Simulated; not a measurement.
# Gap against volume in glassy 77P2O5-23MgO (mol %) (76 atoms)

Density of this cell: 2.36 g/cm³. The cell holds 76 atoms: 20 P, 3 Mg and 53 O. Its edges and angles: a = 11.291 Å, b = 9.410 Å, c = 10.367 Å, α = 86.0°, β = 82.5°, γ = 85.0°. The starting structure: 76 atoms (20 P, 3 Mg, 53 O) placed at random at 2.41 g/cm³, melted at 4000 K for 10 ps at fixed volume with the Morse and Coulomb pair potential with partial charges (Pedone, Malavasi, Menziani, Cormack and Segre, J. Phys. Chem. B 110, 11780 (2006)). Quenched from 4000 K to 300 K at 20 K/ps and fixed volume, held 10 ps at zero pressure.

Calculated with an electronic-structure code: Kohn-Sham DFT, revPBE, PAW (set soft_2), plane waves; cutoff 420 eV, Γ point, fixed occupations. The relaxed cell was scaled evenly and the atoms were relaxed at each volume. The gap is that between the highest filled and the lowest empty Kohn-Sham level on the run's k-points.

```
volume (Å³/atom)  gap (eV)
          12.861               3.460
          13.432                   ?
          13.861               2.889
          14.290               2.567
          14.718               2.924
          15.147               3.496
```

**Question.** Fit a straight line in ln V to the rows given and interpolate to the withheld row.

**Working.**

A volume deformation potential makes the spacing linear in u = ln(V/V0), with V0 = 14.290 Å³ the relaxed volume; v is the spacing.

| u = ln(V/V0) | v (eV) |
| --- | --- |
| -0.105361 | 3.4599 |
| -0.0304592 | 2.889 |
| 0 | 2.5673 |
| 0.0295588 | 2.9237 |
| 0.0582691 | 3.4961 |

With n = 5: mean u = -0.00959848, mean v = 3.0672, Σ(u − ū)² = 0.015837, Σ(u − ū)(v − v̄) = -0.015197. Slope b = -0.015197 / 0.015837 = -0.95962; intercept a = v̄ − b ū = 3.0580.

At the withheld volume u = -0.06187, and v = a + b u.

Prediction at 13.432: 3.117 eV. The run gave 3.163 eV, so the fit is low by 0.046 eV (1.5 % of the value).

The rows follow a line only loosely (correlation 0.18 in size over all rows, under the 0.97 asked here), so the slope of -0.96 eV is a mean trend and no deformation potential. Among the rows given, the largest miss of the fit is at 15.147, by 0.49 eV (53 % of the range of the table).

Limits: The table spans 16 % in volume, wide for a linear law. Semilocal functionals tend to put gaps under measured ones. Only the Γ point is sampled. Atoms move by up to 1.0 Å in these relaxations, so the structure changes along the series. Defect or tail levels can set the spacing of a disordered cell.

Wall times in the study that this comes from, which may hold more runs than are used here (revPBE, Mg3P20O53, 76 atoms, k-mesh 1×1×1, cutoff 420 eV), all on 4 threads of Intel Xeon Platinum 8375C at 2.90GHz (Ice Lake), shared host:

| run | runs | wall time |
| --- | --- | --- |
| SCF and DOS | 1 | 10 s |
| relaxation of atoms | 5 | 42 s to 4.3 min each |

[Logs are printed without paths, hosts, clocks, repeated set-up lines and the standing remarks that a program may print on its own settings, such as how far it seeks lower states.]

[Hosts, paths, dates, database ids (printed as entryN), source tags and the programs' standing remarks are cut or masked in the printed files.]
